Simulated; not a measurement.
## Tuning the hybrid under G0W0: Rb2CdSe2O6 (R-3m)

Wanted: the sensitivity of G0W0 for Rb2CdSe2O6 (R-3m) to the exact-exchange fraction.

Method: G0W0 on a series of starts, plane waves, PAW.

### 1. Starting point

It takes space group R-3m (No. 166, trigonal). The conventional cell has a = 5.750 Å, b = 5.750 Å, c = 19.669 Å, α = 90.00°, β = 90.00°, γ = 120.00°. Rb has 9 O at 2.94 to 3.09 Å nearest. Nearest to Cd lie 6 O at 2.34 Å. Nearest to Se lie 3 O at 1.72 Å. O has 1 Se at 1.72 Å and 1 Cd at 2.34 Å and 3 Rb at 2.94 to 3.09 Å nearest. Farther neighbours and most contacts between anions are not listed.

Geometry: measured cell, ions relaxed with PBE. The runs that relaxed it are not among those shown.

### 2. Start PBE

Now the one-shot GW correction: screening in the RPA, then the self-energy of the levels asked for. This step takes PAW set soft_1 files.

This step: G0W0 on PBE, plane waves, PAW; PAW set soft_1.

input.yaml reads:

```yaml
crystal:
  lattice:
    - [2.87515, 1.6599686265, 6.5561666667]
    - [-2.87515, 1.6599686265, 6.5561666667]
    - [0.0, -3.3199372529, 6.5561666667]
  atoms:
    - { symbol: Rb, position: [0.8022665693, 0.8022665693, 0.8022665693] }
    - { symbol: Rb, position: [0.1977334307, 0.1977334307, 0.1977334307] }
    - { symbol: Cd, position: [0.0, 0.0, 0.0] }
    - { symbol: Se, position: [0.6258540386, 0.6258540386, 0.6258540386] }
    - { symbol: Se, position: [0.3741459614, 0.3741459614, 0.3741459614] }
    - { symbol: O, position: [0.7448088786, 0.27651698, 0.7448088786] }
    - { symbol: O, position: [0.7448088786, 0.7448088786, 0.27651698] }
    - { symbol: O, position: [0.27651698, 0.7448088786, 0.7448088786] }
    - { symbol: O, position: [0.2551911214, 0.72348302, 0.2551911214] }
    - { symbol: O, position: [0.72348302, 0.2551911214, 0.2551911214] }
    - { symbol: O, position: [0.2551911214, 0.2551911214, 0.72348302] }
kpoints:
  mp_grid: { grid: [4, 4, 4] }
hamiltonian:
  xc: pbe
  pseudopotentials: { kind: paw, paw: { folder: soft_1 } }
scf:
  occupations: { method: fixed }
gw:
  n_empty_bands: 783
  ecut_chi: 150.0
  qp_bands: [v3, c3]
  qp_kpoints: band_edges
  screening: { model: contour_deformation }
```

Launch:

```console
$ dft run input.yaml --threads 4 --pin off --max-ram 138240MiB --backend cuda --events-out ev --progress --plain --runs-dir out --devices 1 --max-vram 26GiB
```

Numbers of over 12 decimals in the logs are rounded to 6 here.

Output:

```text
GPUs: using 1 of 1 available (devices: 1).
Engine: dft, x86_64-unknown-linux-gnu
Pseudopotentials: kind: paw
Pseudopotential: Rb, paw, valence charge 9, recommended cutoff 420 eV (normal), soft_1/Rb.paw
Pseudopotential: Cd, paw, valence charge 20, recommended cutoff 420 eV (normal), soft_1/Cd.paw
Pseudopotential: Se, paw, valence charge 16, recommended cutoff 420 eV (normal), soft_1/Se.paw
Pseudopotential: O, paw, valence charge 6, recommended cutoff 420 eV (normal), soft_1/O.paw
Functional definition: PBE
  parameter kappa = 0.804
  parameter beta = 0.066725
  exchange = pbe_x(kappa = kappa, mu = beta*pi^2/3)
  correlation = pbe_c(beta = beta)
device memory: the entry about to start is reckoned to put 5.5 GiB on a device that reports 58.3 GiB free (of which the cap on the GPU budget leaves the run 26.0 GiB)
GPU FFT provider: cuFFT
GPU libraries: cuBLAS 13.8.2, cuFFT 12.4.0, cuSOLVER 12.3.4
Crystal: 11 atoms, lattice volume = 187.742 Å³
Basis set: ecut = 420 eV, 3717 PW (Γ)
Bands: 64, of which v1, the nominal top of the filled ones, is band 53 counted from 1 (52 counted from 0)
Symmetry: 12 space group operations
Space group: R-3m (ITA 166), of the structure as read, at distance tolerance 5.7e-5 Å
k-points: 13 of 64
Non-local potential: Rb, projectors of the file, l = 0: 3, l = 1: 2, l = 2: 2
Non-local potential: Cd, projectors of the file, l = 0: 3, l = 1: 2, l = 2: 2, l = 3: 1
Non-local potential: Se, projectors of the file, l = 0: 2, l = 1: 2, l = 2: 3, l = 3: 1
Non-local potential: O, projectors of the file, l = 0: 2, l = 1: 2, l = 2: 1
PAW form: soft (Blöchl's): semilocal exchange-correlation on the pseudo side does not see the compensation charge
PAW one-centre angular grid: Rb, 110 points (default); XC on 64 Gauss nodes
PAW one-centre angular grid: Cd, 590 points (default); XC on 64 Gauss nodes
PAW one-centre angular grid: Se, 590 points (default); XC on 64 Gauss nodes
PAW one-centre angular grid: O, 110 points (default); XC on 64 Gauss nodes
Initial density: superposition of atomic densities (chi_scale 0.1, normalization cell, long waves kept (reshape's long-wave potential 0.06 eV rms))
Initial wavefunctions: pseudopotential atomic-orbital guess
GPU buffer pool allocated for 125000 grid points (all kernels)
GPU transforms: local potential and band sums: pruned to the plane-wave sphere, on 50×50×50
Functional: x = pbe(κ = 0.804, μ = 0.219515), c = pbe(β = 0.066725)
SCF iter   1: F=—  HF=-29140.416191 eV  |F-HF|=—  |Δ(HF+E_count)|=         —  Δρ=8.31e-2  dr2=2.58e1  ethr=3.10e-3  ⟨swp⟩=4.8  Hψ=2667  notcnv=0  defer=100
preconditioner: auto → Resta (q_TF=auto, 2.480 Å⁻¹)  ε∞=3.8  [insulator: Δε(μ)=2.700 eV  Ē_g=13.925 eV  n_scr=46 (ndim 8)  ℏωp=23.3 eV  f_vac=0.022  ε∞_Penn≈3.8]
SCF iter   2: F=—  HF=-29132.848484 eV  |F-HF|=—  |Δ(HF+E_count)|=    7.57e0  Δρ=3.45e-2  dr2=4.71e0  ethr=3.10e-3  ⟨swp⟩=3.0  Hψ=1788  notcnv=0  defer=99
SCF iter   3: F=—  HF=-29131.213894 eV  |F-HF|=—  |Δ(HF+E_count)|=    1.63e0  Δρ=1.10e-2  dr2=3.79e-1  ethr=3.10e-3  ⟨swp⟩=3.1  Hψ=1683  notcnv=0  defer=101
SCF iter   4: F=—  HF=-29131.134407 eV  |F-HF|=—  |Δ(HF+E_count)|=   7.95e-2  Δρ=5.85e-3  dr2=8.12e-2  ethr=3.58e-4  ⟨swp⟩=3.0  Hψ=1457  notcnv=0  defer=100
SCF iter   5: F=—  HF=-29131.126552 eV  |F-HF|=—  |Δ(HF+E_count)|=   7.86e-3  Δρ=4.04e-3  dr2=2.96e-2  ethr=7.66e-5  ⟨swp⟩=3.0  Hψ=1459  notcnv=0  defer=115
SCF iter   6: F=—  HF=-29131.120969 eV  |F-HF|=—  |Δ(HF+E_count)|=   5.58e-3  Δρ=7.61e-4  dr2=1.13e-3  ethr=2.79e-5  ⟨swp⟩=2.9  Hψ=1127  notcnv=0  defer=115
SCF iter   7: F=—  HF=-29131.121882 eV  |F-HF|=—  |Δ(HF+E_count)|=   9.13e-4  Δρ=1.94e-4  dr2=1.10e-4  ethr=1.06e-6  ⟨swp⟩=2.0  Hψ=1627  notcnv=0  defer=115
SCF iter   8: F=—  HF=-29131.121914 eV  |F-HF|=—  |Δ(HF+E_count)|=   3.21e-5  Δρ=1.04e-4  dr2=2.37e-5  ethr=1.04e-7  ⟨swp⟩=2.0  Hψ=1439  notcnv=0  defer=112
[...]
device memory: the entry about to start is reckoned to put 9.4 GiB on a device that reports 58.3 GiB free (of which the cap on the GPU budget leaves the run 26.0 GiB)
NSCF: frozen V_eff on 13 k-points
G₀W₀ screening: q 1/13
[... further progress lines ...]
device memory: the entry about to start is reckoned to put 1.3 GiB on a device that reports 58.4 GiB free (of which the cap on the GPU budget leaves the run 26.0 GiB)
NSCF: frozen V_eff on 1 k-points
device memory: the entry about to start is reckoned to put 1.3 GiB on a device that reports 58.4 GiB free (of which the cap on the GPU budget leaves the run 26.0 GiB)
NSCF: frozen V_eff on 1 k-points
device memory: the entry about to start is reckoned to put 1.3 GiB on a device that reports 58.4 GiB free (of which the cap on the GPU budget leaves the run 26.0 GiB)
NSCF: frozen V_eff on 1 k-points
SCF converged after 11 iterations
Free energy (F): -29131.121936 eV
Harris-Foulkes:  -29131.121936 eV  (|F-HF|=8.09e-9)
Internal energy: -29131.121936 eV  (E = F + TS)
E sigma→0 (E₀):  -29131.121936 eV
Fermi energy:    5.612632 eV
--- Per-component energies (eV) ---
  E_band       = -1532.218829
  E_kinetic    = 2035.356138
  E_local      = -14103.727757  (includes V_loc(G=0)·N_el)
  E_nonlocal   = 107.796766
  E_hartree    = 6443.647597
  E_xc         = -1005.452851
  E_vxc        = -1184.730674  (∫ρ·V_xc dr)
  E_paw        = -14580.764866  (= ΣΔE_a)
  E_vpaw       = -1274.212313  (= ΣTr[D̂ρ^β])
  E_aug_tail   = 0.004278  (compensation charges beyond the density's cutoff)
  E_ewald      = -8027.981240
  E_smearing   = -0.000000  (= −TS)
  E_closure    = -0.000000  (closes the sum)
  Σ components = -29131.121936   (vs F -29131.121936, Δ=0.00e0)
--- Band table (eV; the first three rows and the last of 13) ---
  k-point 0: bands = [... 49 lower, 5.3145, 5.4143, 5.4143, 5.4676, 9.4948, 10.3129, 10.3129, 10.9751, ... 7 higher]
  k-point 1: bands = [... 49 lower, 5.1819, 5.2331, 5.4336, 5.4879, 9.9317, 10.2906, 10.5023, 11.5049, ... 7 higher]
  k-point 2: bands = [... 49 lower, 5.1165, 5.2852, 5.4399, 5.5925, 10.1819, 10.3317, 11.0980, 11.8946, ... 7 higher]
  k-point 12: bands = [... 49 lower, 5.3251, 5.3468, 5.4343, 5.4502, 9.7744, 10.3413, 10.3946, 10.3946, ... 7 higher]
--- G₀W₀: contour deformation, 6 samples at zero and on the imaginary axis and 2 off it, 64 q-points, 783 empty bands' worth ---
  eigenvalues of the whole cell's RPA ε∞ on this k-mesh (on a slab, of 1 + 4πα/V) = 2.6582, 3.3176, 3.3176; static W/v taken at q = 0 is 0.317450
  bands read: the sum over 836 bands ends inside a degenerate multiplet in 1 slot, whose members it reads at an even weight; the widest, k=7: bands 836 to 837 (counted from 1) at 1/2 each
  gw.qp_kpoints: band_edges: 13 of 13 stored k-points solved, in 1 pass; an edge of the gap read off the rows below is read off those points alone
    ik  band        ε_KS         Σx   Σc(E_QP)       V_xc       Z   E_QP_lin       E_QP  E_QP is
     0    51      5.4143   -27.7448     4.2645   -22.5027  0.7562     4.4226     4.4368  root
     0    52      5.4143   -27.7448     4.2645   -22.5027  0.7562     4.4226     4.4368  root
     0    53      5.4676   -26.3423     4.7060   -20.6321  0.7423     4.4465     4.4634  root
     0    54      9.4948   -10.0183    -4.0477   -14.9270  0.8312    10.3617    10.3559  root
     0    55     10.3129   -10.9678    -3.3566   -15.3994  0.8074    11.3984    11.3878  root
     0    56     10.3129   -10.9678    -3.3566   -15.3994  0.8074    11.3984    11.3878  root
     1    51      5.2331   -26.0765     4.6529   -20.3939  0.7430     4.1851     4.2036  root
     1    52      5.4336   -27.5227     4.3401   -22.2056  0.7538     4.4423     4.4567  root
     1    53      5.4879   -24.4499     3.5306   -19.8550  0.7625     4.4072     4.4237  root
     1    54      9.9317   -11.1362    -3.5399   -15.6390  0.8149    10.9024    10.8947  root
     1    55     10.2906   -11.0701    -3.2960   -15.4340  0.8065    11.3688    11.3585  root
     1    56     10.5023   -10.3179    -3.7180   -15.0550  0.8147    11.5311    11.5214  root
     2    51      5.2852   -23.0390     3.2250   -18.6640  0.7677     4.1159     4.1353  root
     2    52      5.4399   -27.6102     4.3297   -22.3091  0.7543     4.4543     4.4685  root
[...]
12    52      5.4343   -26.2723     4.7105   -20.5500  0.7422     4.4053     4.4225  root
    12    53      5.4502   -23.6653     3.1694   -19.3937  0.7686     4.3312     4.3480  root
    12    54      9.7744   -10.9058    -4.1754   -16.0845  0.8237    10.7862    10.7777  root
    12    55     10.3413   -10.3840    -3.8060   -15.2152  0.8250    11.3754    11.3665  root
    12    56     10.3946   -10.9702    -3.4382   -15.5028  0.8061    11.5003    11.4889  root
```

The job ended after 1.8 min (1 × NVIDIA H100 80GB HBM3 (shared by 3 runs) with 4 threads of AMD EPYC 7R13 (Zen 3), shared host; peak memory 3.3 GiB; 3.2 min of CPU time).

This step gave:

```
bands summed                                 : 836
RPA ε∞ on this mesh (eigenvalues)            : 2.658, 3.318, 3.318
plane waves in the screening matrix          : 781
q-points in the mesh                         : 64
G0W0 gap on the mesh                         : 5.801 eV
k of the valence top                         : 0.25, -0.5, -0.25
k of the conduction bottom                   : 0, 0, 0
starting gap on the mesh                     : 3.882 eV
Z at the valence top                         : 0.7634
Z at the conduction bottom                   : 0.8312
least direct G0W0 gap on the computed points : 5.892 eV
```

The gap on the mesh goes from 3.88 eV to 5.80 eV, a correction of +1.92 eV. Between the two edge states, bare exchange in place of the xc potential would open the gap by 9.42 eV, and correlation takes back 7.51 eV.

### 3. Start PBE with 5 % screened exact exchange

The share of exact exchange in the start is moved, to follow start and result together. These starts are built on PBE, whatever the semilocal base run was.

This step: G0W0 on PBE with a share 0.05 of screened exact exchange (omega 0.2078 1/A), plane waves, PAW; PAW set soft_1.

Changes to input.yaml since step 2:

```diff
@@ -20,3 +20,6 @@
 hamiltonian:
-  xc: pbe
+  xc:
+    exchange: pbe
+    correlation: pbe
+    exx: { coeff: 0.05, omega: 0.2078 }
   pseudopotentials: { kind: paw, paw: { folder: soft_1 } }
```

Output:

```text
GPUs: using 1 of 1 available (devices: 1).
[...]
davidson cushion auto → on  (no smearing: the cushion is to keep the highest requested band from converging to the state above it; pin scf.eigensolver.cushion to override)
[...]
GPU FFT provider: cuFFT
GPU libraries: cuBLAS 13.8.2, cuFFT 12.4.0, cuSOLVER 12.3.4
Crystal: 11 atoms, lattice volume = 187.742 Å³
Basis set: ecut = 420 eV, 3717 PW (Γ)
Bands: 64, of which v1, the nominal top of the filled ones, is band 53 counted from 1 (52 counted from 0)
Symmetry: 12 space group operations
[...]
k-points: 13 of 64
[...]
GPU buffer pool allocated for 125000 grid points (all kernels)
[...]
SCF iter   1: F=—  HF=-29140.226471 eV  |F-HF|=—  |Δ(HF+E_count)|=         —  Δρ=8.26e-2  dr2=2.57e1  ethr=1.00e-1  ⟨swp⟩=7.2  Hψ=2730  notcnv=0
[...]
0    51      5.1863   -27.7340     4.1684   -22.7077  0.7644     4.3184     4.3283  root
     0    52      5.1863   -27.7340     4.1684   -22.7077  0.7644     4.3184     4.3283  root
     0    53      5.2237   -26.3508     4.5930   -20.8780  0.7509     4.3323     4.3439  root
     0    54      9.6046    -9.8969    -4.0124   -14.7348  0.8372    10.4350    10.4300  root
     0    55     10.3862   -10.8128    -3.3253   -15.1855  0.8148    11.4428    11.4336  root
     0    56     10.3862   -10.8128    -3.3253   -15.1855  0.8148    11.4428    11.4336  root
     1    51      4.9895   -26.0761     4.5455   -20.6247  0.7514     4.0708     4.0836  root
     1    52      5.2036   -27.5355     4.2360   -22.4429  0.7622     4.3371     4.3471  root
[...]
12    53      5.2603   -23.6502     3.0746   -19.5629  0.7770     4.2349     4.2476  root
    12    54      9.8946   -10.7920    -4.1414   -15.8963  0.8300    10.8647    10.8574  root
    12    55     10.4450   -10.2597    -3.7644   -15.0087  0.8314    11.4371    11.4296  root
    12    56     10.4714   -10.8268    -3.4025   -15.2940  0.8135    11.5459    11.5362  root
[key lines of the parts left out:]
Free energy (F): -29133.018959 eV
Fermi energy:    5.415211 eV
```

Elapsed: 3.5 min, on 1 × NVIDIA H100 80GB HBM3 (shared by 3 runs) with 4 threads; peak memory 4 GiB.

Numbers from this step:

* bands summed: 836
* RPA ε∞ on this mesh (eigenvalues): 2.591, 3.193, 3.193
* plane waves in the screening matrix: 781
* q-points in the mesh: 64
* G0W0 gap on the mesh: 5.981 eV
* k of the valence top: 0.25, -0.5, -0.25
* k of the conduction bottom: 0, 0, 0
* starting gap on the mesh: 4.189 eV
* Z at the valence top: 0.7723
* Z at the conduction bottom: 0.8372
* least direct G0W0 gap on the computed points: 6.086 eV

Against the run with 4×4×4 mesh, 783 empty bands, screening to 150 eV, PAW set soft_1 files on PBE, the gap moves by +0.18 eV, while the start moved by +0.31 eV.

### 4. Start PBE with 15 % screened exact exchange

This step: G0W0 on PBE with a share 0.15 of screened exact exchange (omega 0.2078 1/A), plane waves, PAW; PAW set soft_1.

Changes to input.yaml since step 3:

```diff
@@ -23,3 +23,3 @@
     correlation: pbe
-    exx: { coeff: 0.05, omega: 0.2078 }
+    exx: { coeff: 0.15, omega: 0.2078 }
   pseudopotentials: { kind: paw, paw: { folder: soft_1 } }
```

Output:

```text
GPUs: using 1 of 1 available (devices: 1).
[...]
GPU FFT provider: cuFFT
GPU libraries: cuBLAS 13.8.2, cuFFT 12.4.0, cuSOLVER 12.3.4
Crystal: 11 atoms, lattice volume = 187.742 Å³
Basis set: ecut = 420 eV, 3717 PW (Γ)
Bands: 64, of which v1, the nominal top of the filled ones, is band 53 counted from 1 (52 counted from 0)
Symmetry: 12 space group operations
[...]
k-points: 13 of 64
[...]
1    51      4.5504   -22.9013     2.9413   -19.0895  0.7918     3.6718     3.6799  root
     1    52      4.7334   -27.5526     4.0412   -22.9179  0.7777     4.1359     4.1398  root
[...]
12    53      4.8752   -23.6170     2.8955   -19.9052  0.7926     4.0524     4.0590  root
    12    54     10.1457   -10.5733    -4.0695   -15.5112  0.8415    11.0192    11.0142  root
    12    55     10.6291   -10.5470    -3.3327   -14.8766  0.8270    11.6333    11.6261  root
    12    56     10.6291   -10.5470    -3.3327   -14.8766  0.8270    11.6333    11.6261  root
[key lines of the parts left out:]
Free energy (F): -29136.908389 eV
Fermi energy:    5.016337 eV
```

Wall time 3 min (1 × NVIDIA H100 80GB HBM3 (shared by 3 runs) with 4 threads); peak memory 4 GiB.

This step gave:

```
bands summed                                 : 836
RPA ε∞ on this mesh (eigenvalues)            : 2.470, 2.978, 2.978
plane waves in the screening matrix          : 781
G0W0 gap on the mesh                         : 6.328 eV
k of the valence top                         : 0.25, -0.5, -0.25
k of the conduction bottom                   : 0, 0, 0
starting gap on the mesh                     : 4.817 eV
least direct G0W0 gap on the computed points : 6.453 eV
```

Against the run with 4×4×4 mesh, 783 empty bands, screening to 150 eV, PAW set soft_1 files on PBE with 5 % screened exact exchange, the gap moves by +0.35 eV, while the start moved by +0.63 eV.

### 5. Start PBE with 30 % screened exact exchange

This step: G0W0 on PBE with a share 0.3 of screened exact exchange (omega 0.2078 1/A), plane waves, PAW; PAW set soft_1.

Changes to input.yaml since step 4:

```diff
@@ -23,3 +23,3 @@
     correlation: pbe
-    exx: { coeff: 0.15, omega: 0.2078 }
+    exx: { coeff: 0.3, omega: 0.2078 }
   pseudopotentials: { kind: paw, paw: { folder: soft_1 } }
```

Output:

```text
GPUs: using 1 of 1 available (devices: 1).
[...]
GPU FFT provider: cuFFT
GPU libraries: cuBLAS 13.8.2, cuFFT 12.4.0, cuSOLVER 12.3.4
Crystal: 11 atoms, lattice volume = 187.742 Å³
Basis set: ecut = 420 eV, 3717 PW (Γ)
Bands: 64, of which v1, the nominal top of the filled ones, is band 53 counted from 1 (52 counted from 0)
Symmetry: 12 space group operations
[...]
k-points: 13 of 64
[...]
1    51      3.9504   -22.8528     2.6768   -19.6437  0.8129     3.4159     3.4181  root
     1    52      4.0035   -27.5667     3.7754   -23.6440  0.7982     3.8560     3.8562  root
[...]
12    53      4.2851   -23.5619     2.6512   -20.4284  0.8132     3.8009     3.8027  root
    12    54     10.5458   -10.2633    -3.9556   -14.9151  0.8565    11.2445    11.2419  root
    12    55     10.8739   -10.1445    -3.2316   -14.2532  0.8446    11.7553    11.7509  root
    12    56     10.8739   -10.1445    -3.2316   -14.2532  0.8446    11.7553    11.7509  root
[key lines of the parts left out:]
Free energy (F): -29142.971003 eV
Fermi energy:    4.407680 eV
```

Elapsed: 3.2 min, on 1 × NVIDIA H100 80GB HBM3 (shared by 3 runs) with 4 threads; peak memory 4 GiB.

Numbers from this step:

* bands summed: 836
* RPA ε∞ on this mesh (eigenvalues): 2.318, 2.721, 2.721
* plane waves in the screening matrix: 781
* G0W0 gap on the mesh: 6.815 eV
* k of the valence top: 0.25, -0.5, -0.25
* k of the conduction bottom: 0, 0, 0
* starting gap on the mesh: 5.789 eV
* least direct G0W0 gap on the computed points: 6.946 eV

Against the run with 4×4×4 mesh, 783 empty bands, screening to 150 eV, PAW set soft_1 files on PBE with 15 % screened exact exchange, the gap moves by +0.49 eV, while the start moved by +0.97 eV.

[end of part 1 of 2]

[Paths, hosts, dates, memory and timing lines, banners, echoed tables and standing remarks are left out of the program output.]

[Logs are printed without paths, hosts, clocks, repeated set-up lines and the standing remarks that a program may print on its own settings, such as how far it seeks lower states.]

[Runs of the session that timed out or met a known fault of the program may be left out.]

[Cells called generated may have been cut or substituted from an entry of the Crystallography Open Database or the Materials Project.]

[Hosts, paths, dates, database ids (printed as entryN), source tags and the programs' standing remarks are cut or masked in the printed files.]
